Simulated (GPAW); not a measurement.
# Energy-loss spectra of AlN at finite momentum

What would EELS show for AlN at finite q?

Calculated with GPAW 26.7.0; DFT, PBE, plane-wave PAW (GPAW data sets), scalar-relativistic, RPA, finite momentum transfer.

### Step 1. Starting point

The structure is cubic, space group F-43m (No. 216). The conventional cell has a = 4.368 Å, b = 4.368 Å, c = 4.368 Å, α = 90.00°, β = 90.00°, γ = 90.00°. Nearest to Al lie 4 N at 1.89 Å. Nearest to N lie 4 Al at 1.89 Å. Farther neighbours and most contacts between anions are not listed.

Coordinates:

```
Al N
1.0
     0.00000    2.18399    2.18399
     2.18399    0.00000    2.18399
     2.18399    2.18399    0.00000
Al N
1 1
Direct
  0.00000 0.00000 0.00000
  0.25000 0.25000 0.25000
```

### Step 2. Ground state

First the ground state: is it a metal or has it a gap?

This step: DFT, PBE, plane-wave PAW (GPAW data sets), scalar-relativistic, ground state (GPAW 26.7.0).

gs.py

```python
from ase import Atoms
from ase.dft.bandgap import bandgap
from gpaw import GPAW, PW, FermiDirac

atoms = Atoms(['Al', 'N'],
              cell=[[0.000000000000, 2.183993559600, 2.183993559600],
                    [2.183993559600, 0.000000000000, 2.183993559600],
                    [2.183993559600, 2.183993559600, 0.000000000000]],
              scaled_positions=[[0.000000000000, 0.000000000000, 0.000000000000],
                                [0.250000000000, 0.250000000000, 0.250000000000]],
              pbc=[True, True, True])
atoms.calc = GPAW(mode=PW(500), xc='PBE', kpts={'size': (9, 9, 9), 'gamma': True},
                  occupations=FermiDirac(0.05), maxiter=150, txt='gs.txt')
print('energy (eV)', atoms.get_potential_energy())
print('Fermi level (eV)', atoms.calc.get_fermi_level())
print('valence electrons', atoms.calc.get_number_of_electrons())
print('gap (eV)', bandgap(atoms.calc, output=None)[0])
print('direct gap (eV)', bandgap(atoms.calc, direct=True, output=None)[0])
atoms.calc.write('gs.gpw')
```

The run is started by

```console
$ OMP_NUM_THREADS=1 python gs.py
```

Numbers of over 12 decimals in the logs are rounded to 6 here.

What it wrote:

```text
__  _  _
 | _ |_)|_||  |
 |__||  | ||/\| - 26.7.0

Versions:
  Python: 3.12.14
  ASE:    3.29.0
  Numpy:  2.5.5
  Scipy:  1.18.1
  Libxc:  7.0.0

Input parameters:
  mode=PW(ecut=500.0),
  kpts=MonkhorstPack(size=(9, 9, 9), gamma=True),
  maxiter=150,
  occupations=Occupations(name='fermi-dirac', width=0.05, fixmagmom=False),
  xc=XC(name='PBE')

Diagonalizing LCAO Hamiltonian
Converting LCAO to pw mode

           N
[...]
|          6 |        18.554 |     0.000 |
|          7 |        18.554 |     0.000 |

Gap: 3.463 eV
Transition (v -> c):
  (s=0, k=0, n=3, [0.00, 0.00, 0.00]) -> (s=0, k=30, n=4, [0.44, 0.44, 0.00])
Direct/indirect transitions are different
Direct gap: 4.111 eV
Transition at: (s=0, k=0, n=3, [0.00, 0.00, 0.00])

--- standard output ---
energy (eV) -14.211698
Fermi level (eV) 6.986134
valence electrons 8.0
gap (eV) 3.462880
direct gap (eV) 4.110783
[key lines of the parts left out:]
Converged in 8 steps
Free energy:     -14.211698
dipole moment: (-8.615108, -8.615108, -8.615108)  # |e|*Ang
```

It took 3 s on 1 thread of Arm Neoverse V2, shared host; peak memory 0.12 GiB.

This step gave:

* energy: -14.21 eV
* Fermi energy: 6.986 eV
* gap on the k-mesh: 3.463 eV
* direct gap on the mesh: 4.111 eV
* electrons: 8

There is a gap, 3.46 eV on this mesh (points off the mesh can give less).

### Step 3. Bands for the response

At the fixed density, many empty bands are solved on the mesh of the response, since the spectrum sums over them.

This step: DFT, PBE, plane-wave PAW (GPAW data sets), scalar-relativistic, bands at fixed density (GPAW 26.7.0).

nscf.py

```python
from ase.dft.bandgap import bandgap
from gpaw import GPAW, FermiDirac

calc = GPAW('gs.gpw').fixed_density(kpts={'size': (14, 14, 14), 'gamma': True}, nbands=23, convergence={'bands': 17},
                                    occupations=FermiDirac(0.001), txt='nscf.txt')
print('gap (eV)', bandgap(calc, output=None)[0])
print('direct gap (eV)', bandgap(calc, direct=True, output=None)[0])
print('top band over the Fermi level (eV)', min(calc.get_eigenvalues(kpt=k)[16] for k in range(len(calc.get_ibz_k_points()))) - calc.get_fermi_level())
calc.write('full.gpw', mode='all')
```

The run is started by

```console
$ OMP_NUM_THREADS=1 python nscf.py
```

What it wrote:

```text
Diagonalizing LCAO Hamiltonian
Converting LCAO to pw mode
convergence criteria:
- Maximum integral of absolute [eigenst]ate change: 4e-08 eV^2 / valence electron
maximum number of iterations: 150

SCF iterations
|iter     |      energy | eigst |  dens |
|iter:   1||             | +3.04 |       |
|iter:   2||             | +1.30 |       |
|iter:   3||             | -1.19 |       |
|iter:   4||             | -2.97 |       |
|iter:   5||             | -5.10 |       |
|iter:   6||             | -6.73 |       |
|iter:   7||             | -7.72c|       |
SCF steps: 7
  __  _  _
 | _ |_)|_||  |
 |__||  | ||/\| - 26.7.0

Versions:
  Python: 3.12.14
  ASE:    3.29.0
  Numpy:  2.5.5
  Scipy:  1.18.1
  Libxc:  7.0.0

Input parameters:
  mode=PW(ecut=500.0),
  convergence={'bands': 17},
  gpts=array([16, 16, 16]),
  kpts=MonkhorstPack(size=(14, 14, 14), gamma=True),
  maxiter=150,
  nbands=23,
  occupations=Occupations(name='fermi-dirac', width=0.001, fixmagmom=False),
  parallel={},
  xc=XC(name='PBE')

--- standard output ---
gap (eV) 3.278063
direct gap (eV) 4.110783
top band over the Fermi level (eV) 29.979854
```

Elapsed: 12 s, on 1 thread; peak memory 0.16 GiB.

This step gave:

```
gap on the k-mesh : 3.278 eV
```

### Step 4. Loss at finite momentum

At finite momentum transfer the loss function −Im 1/ε shows plasmons and single-particle transitions.

This step: DFT, PBE, plane-wave PAW (GPAW data sets), scalar-relativistic, RPA, finite momentum transfer (GPAW 26.7.0).

eels.py

```python
import numpy as np
from gpaw.response.df import DielectricFunction

df = DielectricFunction('full.gpw', frequencies={'type': 'nonlinear', 'domega0': 0.03, 'omega2': 8},
                        ecut=60,
                        eta=0.1,
                        nbands=17,
                        txt='df.txt')
for i, q_c in enumerate([[0.0714285714, 0.0000000000, 0.0000000000], [0.2857142857, 0.0000000000, 0.0000000000], [0.5000000000, 0.0000000000, 0.0000000000]]):
    df.get_eels_spectrum(xc='RPA', q_c=np.array(q_c), filename=f'eels_{i}.csv')
```

The run is started by

```console
$ OMP_NUM_THREADS=1 python eels.py
```

What it wrote:

```text
Using integrator: PointIntegrator
NonLinearFrequencyDescriptor(from 0.000 to 50.622 eV, 467 points)
Nonperiodic BCs:  [False False False]
Using integrator: PointIntegrator
NonLinearFrequencyDescriptor(from 0.000 to 50.622 eV, 467 points)
Nonperiodic BCs:  [False False False]

Calculating chi0 body with:
    Ground state adapter containing:
    Number of spins: 1
    Number of kpoints: 2744
    Number of irreducible kpoints: 104
    Number of completely occupied states: 4
    Number of partially occupied states: 4

    Linear response parametrization:
    q_c: [0.0714285714, 0.0, 0.0]
    Number of frequency points: 467
    Planewave cutoff: 60.0
    Number of bands: 17
    Number of planewaves: 18
    Broadening (eta): 0.1

Integrating chi0 body.

Symmetries of q_c:
    Direct symmetries (Uq -> q): 6
    Indirect symmetries (TUq -> q): 0
In total 6 allowed symmetries.

560 groups of equivalent kpoints. 79.591837% reduction.

Integral kind: spectral function
```

It took 8.8 s on 1 thread; peak memory 0.2 GiB.

This step gave:

- centre of weight of the strongest loss peak in the window: 21.72 eV

The loss function −Im 1/ε(q,E) has structure finer than the step of the table below, so its rows give means over 1 eV, whole bins alone (the curve runs from 0 to 29.9 eV). Peaks (eV: height): q = 0.18 Å⁻¹ 21.6: 3.10, 25.3: 1.40; q = 0.71 Å⁻¹ 23.0: 1.92, 25.6: 1.31; q = 1.25 Å⁻¹ 11.9: 0.267, 17.5: 0.681, 22.2: 1.09, 26.3: 0.907, 29.3: 1.13.

The momentum lies along (-0.58, 0.58, 0.58); shown as far as the bands summed reach, 30 eV. The loss function −Im 1/ε(q,E) by energy loss; means over each step:

| energy loss (eV) | q = 0.18 Å⁻¹ | q = 0.71 Å⁻¹ | q = 1.25 Å⁻¹ |
| --- | --- | --- | --- |
| 1 | 5.3e-4 | 3.9e-4 | 2.6e-4 |
| 2 | 0.00113 | 8.1e-4 | 5.4e-4 |
| 3 | 0.00196 | 0.00131 | 8.7e-4 |
| 4 | 0.00502 | 0.00207 | 0.00172 |
| 5 | 0.0262 | 0.00608 | 0.00443 |
| 6 | 0.0574 | 0.0182 | 0.00865 |
| 7 | 0.0887 | 0.0517 | 0.0150 |
| 8 | 0.148 | 0.0847 | 0.0310 |
| 9 | 0.237 | 0.139 | 0.0491 |
| 10 | 0.202 | 0.165 | 0.0904 |
| 11 | 0.211 | 0.199 | 0.153 |
| 12 | 0.230 | 0.227 | 0.240 |
| 13 | 0.220 | 0.190 | 0.153 |
| 14 | 0.282 | 0.231 | 0.165 |
| 15 | 0.301 | 0.308 | 0.260 |
| 16 | 0.377 | 0.466 | 0.407 |
| 17 | 0.546 | 0.568 | 0.544 |
| 18 | 0.725 | 0.667 | 0.645 |
| 19 | 1.17 | 1.01 | 0.587 |
| 20 | 1.95 | 1.37 | 0.644 |
| 21 | 2.59 | 1.63 | 0.838 |
| 22 | 2.80 | 1.83 | 1.02 |
| 23 | 2.37 | 1.80 | 0.948 |
| 24 | 1.26 | 1.28 | 0.700 |
| 25 | 1.21 | 1.14 | 0.718 |
| 26 | 1.21 | 1.20 | 0.858 |
| 27 | 0.798 | 1.01 | 0.791 |
| 28 | 0.696 | 0.840 | 0.812 |
| 29 | 0.629 | 0.801 | 0.960 |

### Step 5. Results

| Quantity | Value |
| --- | --- |
| centre of weight of the strongest loss peak in the window (loss at finite momentum, q = 0.18 per Å) | 21.7 eV |

In words: At q = 0.18 Å⁻¹ the loss function has distinct maxima near 21.6 eV, 22.6 eV and 25.3 eV. Heights and fine structure depend on the k-mesh and the broadening typed. The window ends at 30 eV, and stronger loss can lie above it. Excitons are missing, and the PBE gap sets the onset of loss too low as a rule.

[Machine, clock and banner lines and Python warnings are left out of the logs.]

[Logs are printed without paths, hosts, clocks, repeated set-up lines and the standing remarks that a program may print on its own settings, such as how far it seeks lower states.]

[Hosts, paths, dates, database ids (printed as entryN), source tags and the programs' standing remarks are cut or masked in the printed files.]
